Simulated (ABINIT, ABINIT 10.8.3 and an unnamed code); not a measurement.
## Excitons of PbI2 (P-3m1): kernels and approximations

Aim: the absorption spectrum of PbI2 (P-3m1) with electron-hole interaction, and what each part of the kernel does.

Main program and level: ABINIT 10.8.3 and the unnamed code; PBE and many-body steps on it, plane waves.

## 1. The structure

Symmetry: P-3m1, No. 164, trigonal system. Conventional cell: a = 4.555 Å, b = 4.555 Å, c = 6.977 Å, α = 90.00°, β = 90.00°, γ = 120.00°. Nearest to Pb lie 6 I at 3.21 Å. Nearest to I lie 3 Pb at 3.21 Å. Farther neighbours and most contacts between anions are not listed.

The cell and positions come from the Crystallography Open Database and are kept as given unless a step says otherwise. Spin-orbit coupling is left out unless a step names it.

## 2. Empty states on the mesh, 3×3×2 mesh, 229 bands

This step: ABINIT 10.8.3; DFT, PBE, plane waves, norm-conserving pseudopotentials.

The sums over transitions need many empty states on a uniform mesh; this step solves for them.

Input file run.abi:

```
acell 3*1.0 Angstrom
rprim 
  4.554999999978 0.000000000005 0.000000000000
  -2.277499999993 3.944745714217 0.000000000000
  0.000000000000 0.000000000000 6.977000000000
ntypat 2
znucl 82 53
natom 3
typat 1 2 2
xred 
  0.000000000000 0.000000000000 0.000000000000
  0.333333333333 0.666666666667 0.265000000000
  0.666666666667 0.333333333333 0.735000000000
pp_dirpath "pseudos"
pseudos "Pb.upf, I.upf"
ecut 34
ngkpt 3 3 2
nshiftk 1
shiftk 0 0 0
kptopt 1
chksymbreak 0
iscf -2
irdden 1
istwfk *1
nband 229
nbdbuf 20
tolwfr 1e-09
nstep 60
prtvol 0
indata_prefix "in"
outdata_prefix "out"
tmpdata_prefix "tmp"
```

Run with:

```
$ OMP_NUM_THREADS=1 mpirun -n 4 abinit run.abi > log
```

Numbers of over 12 decimals in the logs are rounded to 6 here.

Log:

```text
.Version 10.8.3 of ABINIT. v10.8.2 released Aug 2026.

 Symmetries : space group P-3 m 1 (#164); Bravais hP (primitive hexag.)
[... echo of the input left out ...]
== DATASET  1 ==================================================================
-   mpi_nproc: 4, omp_nthreads: 1 (-1 if OMP is not activated)

--- !DatasetInfo
iteration_state: {dtset: 1, }
dimensions: {natom: 3, nkpt: 6, mband: 229, nsppol: 1, nspinor: 1, nspden: 1, mpw: 8051, }
cutoff_energies: {ecut:  34.0, pawecutdg:  -1.0, }
[...]
2.56115    2.56711    2.57856    2.57856    2.59509    2.59509    2.60973    2.61756
   2.62532    2.62532    2.64565    2.64735    2.65821    2.65822    2.66027    2.66994
   2.67739    2.67741    2.69736    2.69831    2.71000
 prteigrs : prtvol=0 or 1, do not print more k-points.

== END DATASET(S) ==============================================================
================================================================================

 -outvars: echo values of variables after computation  --------
            nband         229
             nkpt           6
          spgroup         164
 [... the other variables as echoed above ...]

 Calculation completed.
```

Run time: 3.2 min. Hardware: 4 MPI ranks of Arm Neoverse V1, shared host; peak memory 0.53 GiB.

This step gave:

| Item | Value |
| --- | --- |
| gap | 2.233 eV |
| k of the valence top | 0, 0, 0.5 |
| k of the conduction bottom | 0, 0, 0.5 |
| least direct gap | 2.233 eV |
| k points computed | 6 |
| lowest point of the top converged band, above the valence top | 63.7800 eV |

On this mesh the gap is 2.233 eV.

The density comes from a self-consistent run that is not shown.

## 3. Screening, 3×3×2 mesh, 209 bands, screening to 119.7 eV

The RPA dielectric matrix is built and inverted for each q.

This step: RPA screening on PBE, plane waves, norm-conserving pseudopotentials.

Edit run.abi of step 2 so:

```diff
@@ -21,10 +21,11 @@
 chksymbreak 0
-iscf -2
-irdden 1
 istwfk *1
-nband 229
-nbdbuf 20
-tolwfr 1e-09
-nstep 60
-prtvol 0
+occopt 1
+irdwfk 1
+optdriver 3
+nband 209
+ecuteps 4.4
+inclvkb 2
+awtr 1
+symchi 1
 indata_prefix "in"
```

Log:

```text
.Version 10.8.3 of ABINIT. v10.8.2 released Aug 2026.

 Symmetries : space group P-3 m 1 (#164); Bravais hP (primitive hexag.)
[... echo of the input left out ...]
== DATASET  1 ==================================================================
-   mpi_nproc: 4, omp_nthreads: 1 (-1 if OMP is not activated)

--- !DatasetInfo
iteration_state: {dtset: 1, }
dimensions: {natom: 3, nkpt: 6, mband: 209, nsppol: 1, nspinor: 1, nspden: 1, mpw: 8051, }
cutoff_energies: {ecut:  34.0, pawecutdg:  -1.0, }
[...]
--------------------------------------------------------------------------------
[... chi0 elements left out ...]
 For q-point:  0.000010 0.000020 0.000030
  dielectric constant =   6.0835
  dielectric constant without local fields =   7.5503

  Average fulfillment of the sum rule on Im[epsilon] for q-point    1 :     66.77  [%]
[... wings left out ...]
  q-point number  2        q = ( 0.333333, 0.000000, 0.000000) [r.l.u.]
--------------------------------------------------------------------------------
[... chi0 elements left out ...]
  Average fulfillment of the sum rule on Im[epsilon] for q-point    2 :     71.29  [%]

 [... 4 further q-points ...]
```

Run time: 2.4 min. Hardware: 4 MPI ranks; peak memory 1.7 GiB.

Numbers from this step:

* ε∞ with local fields, on this mesh, along the program's q direction: 6.083
* the same without local fields: 7.550
* plasma frequency: 28.14 eV
* plane waves in the screening matrix: 379

Local fields lower ε∞ by 19 %. On a Γ-centred mesh this coarse the value itself is usually too large, while a short band sum pulls it down.

## 4. Self-energy, 3×3×2 mesh, 209 bands, screening to 119.7 eV

The self-energy is evaluated for the states that the input lists, and the levels follow from it, in one-shot runs by the linearised quasiparticle equation.

This step: G0W0 on PBE, plane waves, norm-conserving pseudopotentials.

Edit run.abi of step 3 so:

```diff
@@ -24,8 +24,17 @@
 irdwfk 1
-optdriver 3
+optdriver 4
 nband 209
+gwcalctyp 0
+ecutsigx 34
+symsigma 1
+nkptgw 2
+kptgw 
+  0.0000000000 0.0000000000 0.5000000000
+  0.0000000000 0.0000000000 0.0000000000
+bdgw 
+  34 39
+  34 39
 ecuteps 4.4
-inclvkb 2
-awtr 1
-symchi 1
+irdscr 1
+ppmodel 1
 indata_prefix "in"
```

Log:

```text
.Version 10.8.3 of ABINIT. v10.8.2 released Aug 2026.

 Symmetries : space group P-3 m 1 (#164); Bravais hP (primitive hexag.)
[... echo of the input left out ...]
== DATASET  1 ==================================================================
-   mpi_nproc: 4, omp_nthreads: 1 (-1 if OMP is not activated)

--- !DatasetInfo
iteration_state: {dtset: 1, }
dimensions: {natom: 3, nkpt: 6, mband: 209, nsppol: 1, nspinor: 1, nspden: 1, mpw: 8051, }
cutoff_energies: {ecut:  34.0, pawecutdg:  -1.0, }
[...]
Band     E0 <VxcDFT>   SigX SigC(E0)      Z dSigC/dE  Sig(E)    E-E0       E
[...]
38   7.345 -11.219  -7.298  -3.308   0.817  -0.224 -10.718   0.501   7.846
       39   7.345 -11.219  -7.298  -3.308   0.817  -0.224 -10.718   0.501   7.846

== END DATASET(S) ==============================================================
================================================================================

 -outvars: echo values of variables after computation  --------
           etotal      0.0000000000E+00
            nband         209
             nkpt           6
          spgroup         164
 [... the other variables as echoed above ...]

 Calculation completed.
```

It took 31 s on 4 MPI ranks; peak memory 1.4 GiB.

This step gave:

| Property | Result |
| --- | --- |
| G0W0 gap on the points computed | 3.042 eV |
| starting gap on the mesh | 2.233 eV |
| k of the valence top | 0, 0, 0.5 |
| k of the conduction bottom | 0, 0, 0.5 |
| least direct G0W0 gap on the computed points | 3.042 eV |

The gap on the mesh goes from 2.23 eV to 3.04 eV, a correction of +0.81 eV.

The gap opens by 0.809 eV; the next steps shift the empty bands rigidly by 0.809 eV.

## 5. Excitons

Optical absorption needs the electron-hole interaction, solved here in a basis of vertical transitions on the mesh.

This step: Bethe-Salpeter equation on PBE with a scissors shift, plane waves, norm-conserving pseudopotentials.

Edit run.abi of step 4 so:

```diff
@@ -24,17 +24,17 @@
 irdwfk 1
-optdriver 4
-nband 209
-gwcalctyp 0
-ecutsigx 34
-symsigma 1
-nkptgw 2
-kptgw 
-  0.0000000000 0.0000000000 0.5000000000
-  0.0000000000 0.0000000000 0.0000000000
-bdgw 
-  34 39
-  34 39
-ecuteps 4.4
+optdriver 99
+bs_calctype 1
+mbpt_sciss 0.809 eV
+bs_loband 31
+nband 42
+bs_exchange_term 1
+bs_coulomb_term 11
+bs_coupling 0
+bs_algorithm 1
+bs_freq_mesh 0 9 0.05 eV
+zcut 0.15 eV
+ecuteps 4
+ecutwfn 17
+inclvkb 2
 irdscr 1
-ppmodel 1
 indata_prefix "in"
```

Log:

```text
.Version 10.8.3 of ABINIT. v10.8.2 released Aug 2026.

 Symmetries : space group P-3 m 1 (#164); Bravais hP (primitive hexag.)
[... echo of the input left out ...]
== DATASET  1 ==================================================================
-   mpi_nproc: 4, omp_nthreads: 1 (-1 if OMP is not activated)

--- !DatasetInfo
iteration_state: {dtset: 1, }
dimensions: {natom: 3, nkpt: 6, mband: 42, nsppol: 1, nspinor: 1, nspden: 1, mpw: 2844, }
cutoff_energies: {ecut:  17.0, pawecutdg:  -1.0, }
electrons: {nelect:   7.20000000E+01, charge:   0.00000000E+00, occopt:   1.00000000E+00, tsmear:   1.00000000E-02, }

 Exciton: Calculation of dielectric properties by solving the Bethe-Salpeter equation
 in frequency domain and reciprocal space on a transitions basis set.
 Based on a program developed by L. Reining, V. Olevano, F. Sottile,
 S. Albrecht, and G. Onida. Incorporated in ABINIT by M. Giantomassi.

.Using double precision arithmetic ; gwpc =  8

[... cell and pseudopotentials left out ...]
--------------------------------------------------------------------------------

 ==== K-mesh for the wavefunctions ====
 Number of points in the irreducible wedge :     6
[... list of points left out ...]
 Together with 12 symmetry operations and time-reversal symmetry
 yields    18 points in the full Brillouin Zone.

 ==== Q-mesh for the screening function ====
 Number of points in the irreducible wedge :     6
[... list of points left out ...]
 Together with 12 symmetry operations and time-reversal symmetry
 yields    18 points in the full Brillouin Zone.

 vcoul_init : cutoff-mode = AUXILIARY_FUNCTION
 q-points for optical limit:   1
     1)      0.000010    0.000020    0.000030
 setmesh: FFT mesh size selected  =    24x   24x   40
          total number of points  =        23040

 ==== Fundamental parameters for the solution of the Bethe-Salpeter equation: ====
 Algorithm: Direct diagonalization.
 Dimension of the v, W matrices,  npweps  = 311
 Cutoff for the wavefunctions,    npwwfn  = 2803
 Number of k-points in the IBZ,   nkibz   = 6
 Highest empty band included,     nband   = 42
 === Spin UP ===
 Number of resonant transitions          648
 Lowest occupied state                   31
 Highest occupied state                  36
 Lowest unoccupied state                 37
 Highest unoccupied state                42
 Minimum frequency [eV]           Emin    =   0.00
 Maximum frequency [eV]           Emax    =   9.00
 Frequency step [eV]              dE      =   0.05
 Lorentzian broadening [eV]       eta     =   0.15
 RPA L0 with KS energies and KS wavefunctions
 Scissors operator energy [eV] =          0.81
 Local fields effects (v term) included
 Excitonic effects (W term) included
 Full W_GG' included
 W is read from an external SCR file
 Resonant-only calculation (Hermitian case)

 Calculating epsilon_Macro(q-->0,w), along the following directions:
 q = (  1.186419  0.000000  0.000000) [r.l.u.]
 q = (  0.000000  1.186419  0.000000) [r.l.u.]
 q = (  0.000000  0.000000  2.098397) [r.l.u.]
 q = (  1.369958 -0.684979  0.000000) [r.l.u.]
 q = (  0.000000  1.186419  0.000000) [r.l.u.]
 q = (  0.000000  0.000000  2.098397) [r.l.u.]
 Number of electrons calculated from density =   71.0652; Expected =   72.0000
 average of density, n =  0.084001
 r_s =    1.4165
 omega_plasma =   27.9575 [eV]

. Writing resonant excitonic Hamiltonian on file out_BSR; file size=   0.00 [Gb].
 Direct diagonalization of the resonant excitonic Hamiltonian, Matrix size= 648
. Using LAPACK sequential version.
 Excitonic eigenvalues in eV up to n=   32
   2.61104   3.24344   3.24611   3.47864   3.48124   3.53965   3.55555   3.55817
   3.56948   3.57249   3.60269   3.62440   3.62848   3.62910   3.76213   3.76711
   3.80904   3.81002   3.81865   3.81909   3.89103   3.89753   3.91134   3.97019
   3.97275   4.02304   4.03026   4.03609   4.03735   4.15849   4.16320   4.18100

 First excitonic eigenvalue=    2.61 [eV]
 Last  excitonic eigenvalue=   12.15 [eV]

 GW  direct gap       3.04  0.00 [eV]
 EXC direct gap       2.61  0.00 [eV]
 EXC binding energy   0.43  0.00 [eV]

 Excitonic eigenvalues up to the GW energy gap [eV]
  1 (  2.61  0.00)

 Macroscopic dielectric function:
 omega [eV] <KS_RPA_nlf>  <GW_RPA_nlf>  <BSE>
   0.0000   6.8566   0.0000   5.9058   0.0000   6.4756   0.0000
   0.0500   6.8575   0.0055   5.9063   0.0031   6.4764   0.0048
   0.1000   6.8602   0.0110   5.9078   0.0061   6.4788   0.0097
   0.1500   6.8648   0.0166   5.9104   0.0092   6.4829   0.0146
   0.2000   6.8712   0.0222   5.9139   0.0123   6.4885   0.0195
   0.2500   6.8795   0.0278   5.9185   0.0154   6.4957   0.0244
   0.3000   6.8896   0.0335   5.9242   0.0185   6.5046   0.0294
   0.3500   6.9017   0.0393   5.9308   0.0217   6.5152   0.0345
   0.4000   6.9157   0.0452   5.9386   0.0249   6.5275   0.0396
   0.4500   6.9316   0.0512   5.9474   0.0281   6.5414   0.0448

 Writing KS-RPA macroscopic dielectric function without local fields to file: out_RPA_NLF_MDF
 Writing GW-RPA macroscopic dielectric function without local fields to file: out_GW_NLF_MDF
 Writing EXC Macroscopic dielectric function to file: out_EXC_MDF

== END DATASET(S) ==============================================================
================================================================================

 -outvars: echo values of variables after computation  --------
           etotal      0.0000000000E+00
            nband          42
             nkpt           6
          spgroup         164
 [... the other variables as echoed above ...]

 Calculation completed.
```

It took 25 s on 4 MPI ranks; peak memory 0.48 GiB; 99 s of CPU time.

This step gave:

- direct gap of the transition levels: 3.042 eV
- transitions in the window: 648
- first strong exciton (over a fiftieth of the strongest listed): 2.611 eV
- lowest state: 2.611 eV
- binding of the lowest state below the direct gap: 0.4310 eV
- Coulomb term of one mesh cell: 0.5125 eV

The binding is 0.84 times the screened Coulomb term of one mesh cell (0.51 eV), so it is not shown settled.

The lowest state lies at 2.611 eV, 0.431 eV under the direct gap.

Lines within 3 meV are set at the lowest of them, and the highest group, which the list may cut short, is left out. Lines of the exciton spectrum (strongest = 100):

```csv
position (eV),lines merged,"oscillator strength, relative"
2.611,1,3.8
3.243,2,100
3.479,2,37
3.540,1,0.0
3.556,2,2.4
3.570,1,0.2
3.572,1,0.3
3.603,1,0.0
3.624,1,19
3.628,2,0.8
3.762,1,55
```

The ε₂ has structure finer than the step of the table below, so its rows give means over 0.2 eV, whole bins alone (the curve runs from 0 to 9 eV). Peaks (eV: height): BSE 3.25: 14.1, 3.75: 18.3, 8.25: 6.90; no electron-hole interaction 4.45: 14.4, 5.00: 16.6, 8.50: 6.69; Kohn-Sham, no shift 3.65: 14.3, 4.15: 16.6, 7.70: 6.70.

Mean over the three Cartesian directions of q; broadening 0.15 eV; transition window only. Limits: finite bands, cutoff and mesh; no spin-orbit coupling; coarse k mesh; exciton not shown settled in the k mesh. ε₂ against photon energy; means over each step:

| photon energy (eV) | BSE | no electron-hole interaction | Kohn-Sham, no shift |
| --- | --- | --- | --- |
| 0.2 | 0.0195 | 0.0123 | 0.0222 |
| 0.4 | 0.0396 | 0.0249 | 0.0453 |
| 0.6 | 0.0612 | 0.0381 | 0.0701 |
| 0.8 | 0.0852 | 0.0523 | 0.0980 |
| 1.0 | 0.113 | 0.0678 | 0.130 |
| 1.2 | 0.146 | 0.0853 | 0.170 |
| 1.4 | 0.186 | 0.105 | 0.220 |
| 1.6 | 0.238 | 0.129 | 0.290 |
| 1.8 | 0.308 | 0.158 | 0.398 |
| 2.0 | 0.409 | 0.194 | 0.624 |
| 2.2 | 0.570 | 0.241 | 1.09 |
| 2.4 | 0.886 | 0.307 | 1.17 |
| 2.6 | 1.48 | 0.411 | 1.58 |
| 2.8 | 2.15 | 0.626 | 3.26 |
| 3.0 | 4.62 | 1.09 | 7.12 |
| 3.2 | 11.8 | 1.18 | 10.3 |
| 3.4 | 12.3 | 1.55 | 10.7 |
| 3.6 | 13.9 | 3.14 | 13.4 |
| 3.8 | 17.0 | 6.96 | 11.8 |
| 4.0 | 11.0 | 10.2 | 15.2 |
| 4.2 | 10.7 | 10.6 | 16.5 |
| 4.4 | 8.05 | 13.3 | 15.2 |
| 4.6 | 6.71 | 11.9 | 11.7 |
| 4.8 | 5.61 | 15.1 | 7.18 |
| 5.0 | 4.78 | 16.5 | 6.67 |
| 5.2 | 5.04 | 15.3 | 7.46 |
| 5.4 | 3.52 | 11.9 | 5.79 |
| 5.6 | 3.12 | 7.33 | 2.64 |
| 5.8 | 2.47 | 6.65 | 2.13 |
| 6.0 | 2.86 | 7.41 | 1.96 |
| 6.2 | 2.23 | 6.00 | 1.43 |
| 6.4 | 1.69 | 2.71 | 1.15 |
| 6.6 | 2.19 | 2.13 | 1.04 |
| 6.8 | 2.49 | 1.99 | 1.02 |
| 7.0 | 3.53 | 1.45 | 1.45 |
| 7.2 | 3.13 | 1.16 | 2.40 |
| 7.4 | 2.91 | 1.05 | 4.01 |
| 7.6 | 4.72 | 1.01 | 5.59 |
| 7.8 | 4.52 | 1.42 | 5.73 |
| 8.0 | 5.34 | 2.34 | 3.24 |
| 8.2 | 6.67 | 3.95 | 2.30 |
| 8.4 | 4.84 | 5.50 | 2.73 |
| 8.6 | 3.65 | 5.83 | 3.30 |
| 8.8 | 3.86 | 3.33 | 2.04 |

## 6. Triplet (no exchange term)

Edit run.abi of step 5 so:

```diff
@@ -28,4 +28,4 @@
 bs_loband 31
-nband 42
-bs_exchange_term 1
+nband 39
+bs_exchange_term 0
 bs_coulomb_term 11
@@ -33,3 +33,3 @@
 bs_algorithm 1
-bs_freq_mesh 0 9 0.05 eV
+bs_freq_mesh 0 7 0.05 eV
 zcut 0.15 eV
```

Log:

```text
.Version 10.8.3 of ABINIT. v10.8.2 released Aug 2026.

 Symmetries : space group P-3 m 1 (#164); Bravais hP (primitive hexag.)
[... echo of the input left out ...]
== DATASET  1 ==================================================================
-   mpi_nproc: 4, omp_nthreads: 1 (-1 if OMP is not activated)

--- !DatasetInfo
iteration_state: {dtset: 1, }
dimensions: {natom: 3, nkpt: 6, mband: 39, nsppol: 1, nspinor: 1, nspden: 1, mpw: 2844, }
cutoff_energies: {ecut:  17.0, pawecutdg:  -1.0, }
electrons: {nelect:   7.20000000E+01, charge:   0.00000000E+00, occopt:   1.00000000E+00, tsmear:   1.00000000E-02, }

 Exciton: Calculation of dielectric properties by solving the Bethe-Salpeter equation
 in frequency domain and reciprocal space on a transitions basis set.
 Based on a program developed by L. Reining, V. Olevano, F. Sottile,
 S. Albrecht, and G. Onida. Incorporated in ABINIT by M. Giantomassi.

.Using double precision arithmetic ; gwpc =  8

[... cell and pseudopotentials left out ...]
--------------------------------------------------------------------------------

 ==== K-mesh for the wavefunctions ====
 Number of points in the irreducible wedge :     6
[... list of points left out ...]
 Together with 12 symmetry operations and time-reversal symmetry
 yields    18 points in the full Brillouin Zone.

 ==== Q-mesh for the screening function ====
 Number of points in the irreducible wedge :     6
[... list of points left out ...]
 Together with 12 symmetry operations and time-reversal symmetry
 yields    18 points in the full Brillouin Zone.

 vcoul_init : cutoff-mode = AUXILIARY_FUNCTION
 q-points for optical limit:   1
     1)      0.000010    0.000020    0.000030
 setmesh: FFT mesh size selected  =    24x   24x   40
[...]
q = (  0.000000  0.000000  2.098397) [r.l.u.]
 Number of electrons calculated from density =   71.0652; Expected =   72.0000
 average of density, n =  0.084001
 r_s =    1.4165
 omega_plasma =   27.9575 [eV]

. Writing resonant excitonic Hamiltonian on file out_BSR; file size=   0.00 [Gb].
 Direct diagonalization of the resonant excitonic Hamiltonian, Matrix size= 324
. Using LAPACK sequential version.
 Excitonic eigenvalues in eV up to n=   32
   2.52976   3.20732   3.20972   3.35738   3.38102   3.38933   3.46656   3.53250
   3.53506   3.54313   3.54392   3.58653   3.61384   3.61550   3.70343   3.70862
   3.78010   3.78422   3.79058   3.79187   3.86543   3.86736   3.88313   3.96771
   3.97005   3.97833   4.02125   4.02546   4.03130   4.03228   4.04389   4.10646

 First excitonic eigenvalue=    2.53 [eV]
 Last  excitonic eigenvalue=    7.65 [eV]

 GW  direct gap       3.04  0.00 [eV]
 EXC direct gap       2.53  0.00 [eV]
 EXC binding energy   0.51  0.00 [eV]

 Excitonic eigenvalues up to the GW energy gap [eV]
  1 (  2.53  0.00)

 Macroscopic dielectric function:
 omega [eV] <KS_RPA_nlf>  <GW_RPA_nlf>  <BSE>
   0.0000   6.1936   0.0000   5.3037   0.0000   6.6679   0.0000
   0.0500   6.1945   0.0054   5.3041   0.0029   6.6690   0.0067
   0.1000   6.1971   0.0107   5.3056   0.0059   6.6724   0.0134
[...]
0.4000   6.2510   0.0439   5.3352   0.0239   6.7396   0.0549
   0.4500   6.2665   0.0498   5.3437   0.0271   6.7589   0.0622

 Writing KS-RPA macroscopic dielectric function without local fields to file: out_RPA_NLF_MDF
 Writing GW-RPA macroscopic dielectric function without local fields to file: out_GW_NLF_MDF
 Writing EXC Macroscopic dielectric function to file: out_EXC_MDF

== END DATASET(S) ==============================================================
================================================================================

 -outvars: echo values of variables after computation  --------
           etotal      0.0000000000E+00
            nband          39
             nkpt           6
          spgroup         164
 [... the other variables as echoed above ...]

 Calculation completed.
```

The job ended after 9.9 s (4 MPI ranks; peak memory 0.48 GiB; 40 s of CPU time).

The lowest triplet lies at 2.530 eV; without spin-orbit coupling triplets are dark, so no spectrum is read.

(Part 1 of 3 ends here.)

[Paths, hosts, dates, memory and timing lines, banners, echoed tables and standing remarks are left out of the program output.]

[Logs are printed without paths, hosts, clocks, repeated set-up lines and the standing remarks that a program may print on its own settings, such as how far it seeks lower states.]

[Runs of the session that timed out or met a known fault of the program may be left out.]

[Hosts, paths, dates, database ids (printed as entryN), source tags and the programs' standing remarks are cut or masked in the printed files.]

[G0W0 gaps are taken among the corrected bands and points alone; a level outside them can change the order at an edge.]

[Where the unnamed code stands beside ABINIT at settings called matched, ABINIT's density can come from a denser mesh and the files from another edition; pairs whose starting gaps differed by over 0.03 eV were left out, so agreement reads better than it is.]
